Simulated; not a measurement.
System: CaH2O2 (Portlandite).

```yaml
crystal:
  lattice:
    - [3.58900, 0.00000, 0.00000]
    - [-1.79450, 3.10817, 0.00000]
    - [0.00000, 0.00000, 4.91100]
  atoms:
    - { symbol: Ca, position: [0.00000, 0.00000, 0.00000] }
    - { symbol: H, position: [0.33333, 0.66667, 0.56975] }
    - { symbol: H, position: [0.66667, 0.33333, 0.43025] }
    - { symbol: O, position: [0.33333, 0.66667, 0.76826] }
    - { symbol: O, position: [0.66667, 0.33333, 0.23174] }
```

Geometry: measured cell, ions relaxed with PBEsol. The runs that relaxed it are not among those shown. PAW set soft_2, made with PBE.

Gaps computed with an electronic-structure code without a self-energy: LDA 3.89 eV, PBEsol 4.03 eV and HSE06 5.92 eV. The mean ε∞ by PBEsol perturbation theory is 2.73.

Q: Estimate the G0W0@PBEsol gap with 6×6×4 mesh, 351 empty bands, screening to 200 eV, default PAW files.

About 6.70 eV: on its mesh the run moves the gap from 4.03 eV by +2.67 eV. Among the scalar-relativistic levels given, HSE06 is nearest (−0.78 eV). One-shot corrections scale roughly with one over ε∞, here 0.37. Bands and cutoff are finite, so the gap is not at the basis limit. The miss can reach some tenths of an eV and take either sign; the mesh is an error of its own.

Measured cost of this study's runs, whether or not they are used above (CaH2O2, 5 atoms, cutoff 420 eV), all on 1 × NVIDIA H100 80GB HBM3 (shared by up to 6 runs) with 3 threads of AMD EPYC 7R13 (Zen 3), shared host:

| run | level | k-mesh | empty bands | screening cutoff | frequencies | wall time |
| --- | --- | --- | --- | --- | --- | --- |
| SCF and bands | PBEsol | 12×12×6 | – | – | – | 9.8 s |
| G0W0 | PBEsol | 6×6×4 | 351 | 200 eV | contour deformation | 59 s |
| SCF and bands | HSE06 | 6×6×4 | – | – | – | 32 s |
| dielectric response | PBEsol | 6×6×4 | – | – | – | 19 s |
| SCF and bands | LDA | 12×12×6 | – | – | – | 5.5 s |

[Paths, hosts, dates, memory and timing lines, banners, echoed tables and standing remarks are left out of the program output.]

[Logs are printed without paths, hosts, clocks, repeated set-up lines and the standing remarks that a program may print on its own settings, such as how far it seeks lower states.]

[Runs of the session that timed out or met a known fault of the program may be left out.]

[Cells called generated may have been cut or substituted from an entry of the Crystallography Open Database or the Materials Project.]

[Hosts, paths, dates, database ids (printed as entryN), source tags and the programs' standing remarks are cut or masked in the printed files.]
